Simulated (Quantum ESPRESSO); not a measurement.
# Angle-resolved view of monolayer Al2ZnS4, part 8 of 9

Aim: the bands that angle-resolved photoemission would see on monolayer Al2ZnS4, and the vacuum level.

Quantum ESPRESSO 7.5; DFT, PBEsol, plane waves, ultrasoft GBRV pseudopotentials, scalar-relativistic.

So far. Step 6 (Projected DOS and spectra): The DOS rests on a finite mesh, so a small value at the Fermi level is uncertain. At the Fermi level the DOS is 0.91 states/eV a cell, and on the broadened curves S 3p holds 40 % of the total there. Step 9 (Constant-energy maps): In the map at -0.30 eV the intensity peaks 1.02 Å⁻¹ from the map's centre (the map runs past the first zone), and 10 % of the points pass 30 % of that peak; the grid step of 0.10 Å⁻¹ is coarse against sharp contours.

**10. Another try: self-consistent run**

In this try the input is made faulty on purpose, to show what that does.

This step: DFT, PBEsol, plane waves, ultrasoft GBRV pseudopotentials, scalar-relativistic; changed: ecutwfc = 12.0 (Quantum ESPRESSO 7.5).

scf.in

```
&control
  calculation = 'scf'
  prefix = 'pes'
  outdir = './tmp'
  pseudo_dir = './pp'
  tprnfor = .true.
  tefield = .true.
  dipfield = .true.
/
&system
  ibrav = 0
  nat = 7
  ntyp = 3
  ecutwfc = 12.0
  ecutrho = 48.0
  occupations = 'smearing'
  nbnd = 34
  smearing = 'fd'
  degauss = 0.00147
  edir = 3
  emaxpos = 0.98
  eopreg = 0.04
  eamp = 0.0
/
&electrons
  conv_thr = 4.2e-08
  mixing_beta = 0.3
  electron_maxstep = 80
  mixing_mode = 'local-TF'
/
ATOMIC_SPECIES
S 32.0600 s_pbesol_v1.4.uspp.F.UPF
Al 26.9815 al_pbesol_v1.uspp.F.UPF
Zn 65.3800 zn_pbesol_v1.uspp.F.UPF
CELL_PARAMETERS angstrom
 3.684873630 0.000000000 0.000000000
 -1.842436820 3.191192690 0.000000000
 0.000000000 0.000000000 23.997146260
ATOMIC_POSITIONS crystal
S 0.000000280 -0.000000250 0.684788400
Al 0.666666960 0.333333090 0.646914420
S 0.666666860 0.333333140 0.555339270
Al 0.333333300 0.666666440 0.496899590
S -0.000000020 -0.000000180 0.451531330
Zn -0.000000390 0.000000580 0.344365590
S 0.666666330 0.333333840 0.318915390
K_POINTS automatic
12 12 1 0 0 0
```

The run is started by

```sh
> OMP_NUM_THREADS=1 mpirun -n 4 pw.x -nk 4 -in scf.in > scf.out
```

What it wrote:

```text
[banner, memory and clock lines left out]
Program PWSCF v.7.5 starts

          URL

     Presently no symmetry can be used with electric field

     G-vector sticks info

     bravais-lattice index     =            0
     lattice parameter (alat)  =       6.9634  a.u.
     unit-cell volume          =    1904.2845 (a.u.)^3
     number of atoms/cell      =            7
     number of atomic types    =            3
     number of electrons       =        50.00
     number of Kohn-Sham states=           34
     kinetic-energy cutoff     =      12.0000  Ry
     charge density cutoff     =      48.0000  Ry
     scf convergence threshold =      4.2E-08
     mixing beta               =       0.3000
     number of iterations used =            8  local-TF  mixing
     Exchange-correlation= SLA  PW   PSX  PSC
                           (   1   4  10   8   0   0   0)

     celldm(1)=   6.963402  celldm(2)=   0.000000  celldm(3)=   0.000000
     celldm(4)=   0.000000  celldm(5)=   0.000000  celldm(6)=   0.000000

     crystal axes: (cart. coord. in units of alat)
               a(1) = (   1.000000   0.000000   0.000000 )
               a(2) = (  -0.500000   0.866025   0.000000 )
               a(3) = (   0.000000   0.000000   6.512339 )

     reciprocal axes: (cart. coord. in units 2 pi/alat)
               b(1) = (  1.000000  0.577351 -0.000000 )
               b(2) = (  0.000000  1.154701  0.000000 )
               b(3) = (  0.000000 -0.000000  0.153555 )

     PseudoPot. # 1 for S  read from file:
     ./pp/s_pbesol_v1.4.uspp.F.UPF
     Pseudo is Ultrasoft + core correction, Zval =  6.0
     Generated by new atomic code, or converted to UPF format
     Using radial grid of  907 points,  6 beta functions with:
                l(1) =   0
                l(2) =   0
                l(3) =   1
                l(4) =   1
                l(5) =   2
                l(6) =   2
     Q(r) pseudized with  8 coefficients,  rinner =    1.300   1.300   1.300
                                                       1.300   1.300

     PseudoPot. # 2 for Al read from file:
     ./pp/al_pbesol_v1.uspp.F.UPF
     Pseudo is Ultrasoft + core correction, Zval =  3.0
     Generated by new atomic code, or converted to UPF format
     Using radial grid of  893 points,  3 beta functions with:
                l(1) =   0
                l(2) =   1
                l(3) =   2
     Q(r) pseudized with  8 coefficients,  rinner =    0.900   0.900   0.900
                                                       0.900   0.900

     PseudoPot. # 3 for Zn read from file:
     ./pp/zn_pbesol_v1.uspp.F.UPF
     Pseudo is Ultrasoft, Zval = 20.0
     Generated by new atomic code, or converted to UPF format
     Using radial grid of  943 points,  6 beta functions with:
                l(1) =   0
                l(2) =   0
                l(3) =   1
                l(4) =   1
                l(5) =   2
                l(6) =   2
     Q(r) pseudized with  8 coefficients,  rinner =    1.100   1.100   1.100
                                                       1.100   1.100

     atomic species   valence    mass     pseudopotential
     S                 6.00    32.06000     S ( 1.00)
     Al                3.00    26.98150     Al( 1.00)
     Zn               20.00    65.38000     Zn( 1.00)

     No symmetry found

   Cartesian axes

     site n.     atom                  positions (alat units)
         1        S      tau(   1) = (   0.0000004  -0.0000002   4.4595742  )
         2        Al     tau(   2) = (   0.5000004   0.2886748   4.2129260  )
         3        S      tau(   3) = (   0.5000003   0.2886748   3.6165576  )
         4        Al     tau(   4) = (   0.0000001   0.5773498   3.2359786  )
         5        S      tau(   5) = (   0.0000001  -0.0000002   2.9405251  )
         6        Zn     tau(   6) = (  -0.0000007   0.0000005   2.2426255  )
         7        S      tau(   7) = (   0.4999994   0.2886754   2.0768851  )

     number of k points=    74  Fermi-Dirac smearing, width (Ry)=  0.0015
                       cart. coord. in units 2pi/alat
        k(    1) = (   0.0000000   0.0000000   0.0000000), wk =   0.0138889
        k(    2) = (   0.0000000   0.0962251   0.0000000), wk =   0.0277778
        k(    3) = (   0.0000000   0.1924502   0.0000000), wk =   0.0277778
        k(    4) = (   0.0000000   0.2886753   0.0000000), wk =   0.0277778
        k(    5) = (   0.0000000   0.3849004   0.0000000), wk =   0.0277778
        k(    6) = (   0.0000000   0.4811254   0.0000000), wk =   0.0277778
        k(    7) = (   0.0000000  -0.5773505   0.0000000), wk =   0.0138889
        k(    8) = (   0.0833333   0.0481125   0.0000000), wk =   0.0277778
        k(    9) = (   0.0833333   0.1443376   0.0000000), wk =   0.0277778
        k(   10) = (   0.0833333   0.2405627   0.0000000), wk =   0.0277778
        k(   11) = (   0.0833333   0.3367878   0.0000000), wk =   0.0277778
        k(   12) = (   0.0833333   0.4330129   0.0000000), wk =   0.0277778
        k(   13) = (   0.0833333   0.5292380   0.0000000), wk =   0.0277778
        k(   14) = (   0.0833333  -0.5292380   0.0000000), wk =   0.0277778
        k(   15) = (   0.0833333  -0.4330129   0.0000000), wk =   0.0277778
        k(   16) = (   0.0833333  -0.3367878   0.0000000), wk =   0.0277778
[...]
k(   67) = (   0.4166667   0.1443376   0.0000000), wk =   0.0277778
        k(   68) = (  -0.5000000  -0.2886753   0.0000000), wk =   0.0138889
        k(   69) = (  -0.5000000  -0.1924502   0.0000000), wk =   0.0277778
        k(   70) = (  -0.5000000  -0.0962251   0.0000000), wk =   0.0277778
        k(   71) = (  -0.5000000  -0.0000000   0.0000000), wk =   0.0277778
        k(   72) = (  -0.5000000   0.0962251   0.0000000), wk =   0.0277778
        k(   73) = (  -0.5000000   0.1924502   0.0000000), wk =   0.0277778
        k(   74) = (  -0.5000000  -0.8660258   0.0000000), wk =   0.0138889

     Dense  grid:    10787 G-vectors     FFT dimensions: (  15,  15, 108)

     Check: negative core charge=   -0.000562

     Initial potential from superposition of free atoms

     starting charge      49.9950, renormalised to      50.0000

     negative rho (up, down):  6.929E-01 0.000E+00

     Adding external electric field

     Computed dipole along edir(3) :
        Dipole                0.0244 Ry au,          0.0619 Debye
        Dipole field          0.0002 Ry au,

        Potential amp.       -0.0140 Ry
        Total length         43.5341 bohr

     Starting wfcs are   37 randomized atomic wfcs

[...]
k = 0.0833 0.0481 0.0000 (  1319 PWs)   bands (ev):

  -181.9418-113.9430-113.7850-113.6356 -21.5573 -21.2381 -19.0083 -18.9449
[...]
3.0803   3.8017

          k = 0.0833 0.1443 0.0000 (  1318 PWs)   bands (ev):

  -181.8521-113.9627-113.6378-113.3617 -21.4410 -20.9447 -18.9610 -18.6773
[...]
3.3420   3.7030

          k = 0.0833 0.2406 0.0000 (  1321 PWs)   bands (ev):

  -181.8335-114.1933-113.9146-113.0831 -21.2699 -21.0721 -20.8172 -18.5673
[...]
3.7696   4.2589

          k = 0.0833 0.3368 0.0000 (  1334 PWs)   bands (ev):

  -182.0706-114.7204-114.4655-113.8012 -23.2307 -21.8689 -20.8172 -20.6651
[...]
4.3509   4.4858

          k = 0.0833 0.4330 0.0000 (  1343 PWs)   bands (ev):

  -182.2223-116.1346-114.1855-113.9816 -24.9523 -23.2767 -21.4391 -20.5967
[...]
4.2569   4.7437

          k = 0.0833 0.5292 0.0000 (  1343 PWs)   bands (ev):

  -182.1922-116.6595-113.8320-113.7798 -25.1450 -24.3812 -20.9156 -20.0945
[...]
4.3569   4.6694

          k = 0.0833-0.5292 0.0000 (  1343 PWs)   bands (ev):

  -182.1922-116.6595-113.8320-113.7798 -25.1450 -24.3812 -20.9156 -20.0945
[...]
k = 0.0833-0.4330 0.0000 (  1343 PWs)   bands (ev):

  -182.2223-116.1346-114.1855-113.9816 -24.9523 -23.2767 -21.4392 -20.5967
[...]
k = 0.0833-0.3368 0.0000 (  1334 PWs)   bands (ev):

  -182.0706-114.7204-114.4655-113.8012 -23.2307 -21.8689 -20.8172 -20.6651
[...]
k = 0.0833-0.2406 0.0000 (  1321 PWs)   bands (ev):

[...]
k = 0.0833-0.1443 0.0000 (  1318 PWs)   bands (ev):

[...]
k = 0.0833-0.0481 0.0000 (  1319 PWs)   bands (ev):

[...]
k = 0.1667 0.0962 0.0000 (  1321 PWs)   bands (ev):

[...]
k = 0.1667 0.1925 0.0000 (  1321 PWs)   bands (ev):

[...]
k = 0.1667 0.2887 0.0000 (  1314 PWs)   bands (ev):

[...]
k = 0.1667 0.3849 0.0000 (  1329 PWs)   bands (ev):

[...]
k = 0.1667-0.4811 0.0000 (  1336 PWs)   bands (ev):

[...]
k = 0.1667-0.3849 0.0000 (  1329 PWs)   bands (ev):

[...]
k = 0.1667-0.2887 0.0000 (  1314 PWs)   bands (ev):

[...]
k = 0.1667-0.1925 0.0000 (  1321 PWs)   bands (ev):

[...]
k = 0.1667-0.0962 0.0000 (  1321 PWs)   bands (ev):

[...]
k = 0.2500-0.4330 0.0000 (  1352 PWs)   bands (ev):

[...]
k = 0.2500-0.3368 0.0000 (  1329 PWs)   bands (ev):

[...]
k = 0.2500-0.2406 0.0000 (  1334 PWs)   bands (ev):

[...]
k = 0.2500-0.1443 0.0000 (  1341 PWs)   bands (ev):

[...]
k = 0.2500-0.0481 0.0000 (  1321 PWs)   bands (ev):

[...]
k = 0.3333-0.3849 0.0000 (  1336 PWs)   bands (ev):

[...]
k = 0.3333-0.2887 0.0000 (  1343 PWs)   bands (ev):

[...]
k = 0.3333-0.1925 0.0000 (  1332 PWs)   bands (ev):

[...]
k = 0.3333-0.0962 0.0000 (  1334 PWs)   bands (ev):

[...]
k = 0.4167 0.2406 0.0000 (  1338 PWs)   bands (ev):

[...]
k = 0.4167 0.3368 0.0000 (  1343 PWs)   bands (ev):

[...]
k = 0.4167 0.4330 0.0000 (  1346 PWs)   bands (ev):

[...]
k = 0.4167 0.5292 0.0000 (  1354 PWs)   bands (ev):

[...]
k = 0.4167 0.6255 0.0000 (  1354 PWs)   bands (ev):

[...]
k = 0.4167 0.7217 0.0000 (  1346 PWs)   bands (ev):

[...]
k = 0.4167-0.3368 0.0000 (  1343 PWs)   bands (ev):

[...]
k = 0.4167-0.2406 0.0000 (  1338 PWs)   bands (ev):

[...]
k = 0.4167-0.1443 0.0000 (  1343 PWs)   bands (ev):

[...]
k = 0.4167-0.0481 0.0000 (  1329 PWs)   bands (ev):

[...]
k = 0.4167 0.0481 0.0000 (  1329 PWs)   bands (ev):

[...]
k = 0.4167 0.1443 0.0000 (  1343 PWs)   bands (ev):

  -182.2223-116.1345-114.1855-113.9816 -24.9523 -23.2767 -21.4392 -20.5967
[...]
4.2569   4.7437

          k =-0.5000-0.2887 0.0000 (  1358 PWs)   bands (ev):

  -182.5606-117.3095-114.8679-114.3717 -27.3808 -25.5199 -21.9805 -20.2775
[...]
4.3066   4.6820

          k =-0.5000-0.1925 0.0000 (  1343 PWs)   bands (ev):

  -182.1922-116.6594-113.8320-113.7799 -25.1450 -24.3812 -20.9156 -20.0945
[...]
4.3569   4.6694

          k =-0.5000-0.0962 0.0000 (  1336 PWs)   bands (ev):

  -182.0161-116.0559-113.8104-113.3248 -24.7623 -23.1961 -20.7551 -19.8280
[...]
4.5947   4.9826

          k =-0.5000-0.0000 0.0000 (  1352 PWs)   bands (ev):

  -182.4160-115.9284-115.2583-114.4357 -25.8131 -21.8851 -21.7557 -21.0390
[...]
4.4442   5.0368

          k =-0.5000 0.0962 0.0000 (  1336 PWs)   bands (ev):

  -182.0161-116.0559-113.8104-113.3248 -24.7623 -23.1960 -20.7551 -19.8280
[...]
-6.5444  -6.3473  -5.5914  -4.9244  -4.2996  -3.5983  -3.2880  -2.9956
    -1.2356   0.7793   1.6247   1.9910   2.9026   3.1683   3.7358   4.3000
     4.5947   4.9826

          k =-0.5000 0.1925 0.0000 (  1343 PWs)   bands (ev):

  -182.1922-116.6594-113.8320-113.7799 -25.1450 -24.3812 -20.9156 -20.0945
   -17.3033 -15.1859 -14.2332 -13.1486 -11.9452  -8.9695  -7.7029  -7.3204
    -6.3293  -6.0924  -5.4924  -4.6912  -4.3465  -3.3814  -2.9882  -2.8079
    -1.3037   0.1312   0.9181   1.5580   2.4116   3.3046   3.6772   3.9701
     4.3569   4.6694

          k =-0.5000-0.8660 0.0000 (  1358 PWs)   bands (ev):

  -182.5606-117.3095-114.8679-114.3717 -27.3808 -25.5199 -21.9805 -20.2775
   -17.9127 -15.1845 -14.2305 -13.1629 -11.9599  -9.0612  -7.7751  -7.4217
    -6.3678  -5.8505  -5.4511  -4.5041  -4.3927  -3.3686  -2.9040  -2.5576
    -1.3601  -0.2131   0.6389   1.3685   2.0458   3.3806   3.6155   3.9365
     4.3066   4.6820

     the Fermi energy is    -0.6569 ev

!    total energy              =    -534.15938704 Ry
     estimated scf accuracy    <       0.00000003 Ry
     smearing contrib. (-TS)   =      -0.00000000 Ry
     internal energy E=F+TS    =    -534.15938704 Ry

     The total energy is F=E-TS. E is the sum of the following terms:
     one-electron contribution =   -2223.35766739 Ry
     hartree contribution      =    1093.52252348 Ry
     xc contribution           =     -76.48255413 Ry
     ewald contribution        =     672.15493493 Ry
     electric field correction =       0.00337606 Ry

     convergence has been achieved in  31 iterations

     negative rho (up, down):  2.966E-01 0.000E+00

     Forces acting on atoms (cartesian axes, Ry/au):

     atom    1 type  1   force =    -0.00000305    0.00000101    0.05355054
     atom    2 type  2   force =    -0.00000038    0.00000036   -0.00201945
     atom    3 type  1   force =    -0.00000192    0.00000194    0.01369429
     atom    4 type  2   force =    -0.00000095    0.00000048   -0.02116262
     atom    5 type  1   force =    -0.00000049   -0.00000092   -0.14456051
     atom    6 type  3   force =     0.00000786   -0.00000398    0.07392753
     atom    7 type  1   force =    -0.00000108    0.00000112    0.02657023

     Total force =     0.174860     Total SCF correction =     0.000222

     XML data file, charge density, pseudopotentials, collected wavefunctions

                                        0.00s GPU  (    2731 calls)
[key lines of the parts left out:]
Dipole field          0.0047 Ry au,
```

Wall time 31 s (4 MPI ranks of Intel Xeon Platinum 8488C (Sapphire Rapids), shared host).

Residual by cycle:

cycle, log10 residual and a bar from the least value:
```
        1        3.5 ##############################
        4        1.3 #######################
        6        0.3 ####################
        9       -0.7 #################
       12       -0.7 #################
       15       -1.5 ###############
       17       -1.8 ##############
       20       -2.5 ############
       23       -4.0 #######
       26       -4.6 #####
       28       -5.4 ###
       31       -6.4
```

The SCF loop closed, but a setting was changed on purpose, so the numbers serve as a test and not as the result.

The fault put into the input: a cutoff far too low (ecutwfc = 12.0).

**11. Another try: planar potential**

pp.x writes the bare plus Hartree potential and average.x takes its planar mean, whose flat part in the vacuum is the vacuum level.

pp.in

```
&inputpp
  prefix = 'pes'
  outdir = './tmp'
  filplot = 'v.dat'
  plot_num = 11
/
```

average.in

```
1
v.dat
1.0
400
3
3.779
```

The run is started by

```sh
> OMP_NUM_THREADS=1 pp.x -in pp.in > pp.out
> OMP_NUM_THREADS=1 average.x < average.in > average.out
```

What it wrote:

```text
[banner, memory and clock lines left out]
Program POST-PROC v.7.5 starts

          URL

     ./tmp/pes.save/

     IMPORTANT: XC functional enforced from input :
     Exchange-correlation= PBESOL
                           (   1   4  10   8   0   0   0)
     Any further DFT definition will be discarded
     Please, verify this is what you really want

     G-vector sticks info

     Check: negative core charge=   -0.000562

     negative rho (up, down):  2.966E-01 0.000E+00

     Adding external electric field

     Computed dipole along edir(3) :
        Dipole                0.7153 Ry au,          1.8180 Debye
        Dipole field          0.0047 Ry au,

        Potential amp.       -0.4110 Ry
        Total length         43.5341 bohr

     Calling punch_plot, plot_num =  11

     Adding external electric field

     Computed dipole along edir(3) :
        Dipole                0.7153 Ry au,          1.8180 Debye
        Dipole field          0.0047 Ry au,

        Potential amp.       -0.4110 Ry
        Total length         43.5341 bohr

     Writing data to file  v.dat
     Message from routine chdens:
     namelist plot not found or invalid, exiting
```

Wall time 2.3 s (1 MPI rank).

The run finished. A setting was moved off its sound value on purpose, so it serves as a test and not as the result.

The fault put into the input: a cutoff far too low (ecutwfc = 12.0).

(Continued in part 9 of 9.)

[Logs are printed without paths, hosts, clocks, repeated set-up lines and the standing remarks that a program may print on its own settings, such as how far it seeks lower states.]

[Hosts, paths, dates, database ids (printed as entryN), source tags and the programs' standing remarks are cut or masked in the printed files.]

[Maps of the electrostatic potential energy from the unnamed code leave out the sawtooth potential of an applied field or a dipole correction, so their vacuum need not be flat; work functions include it.]
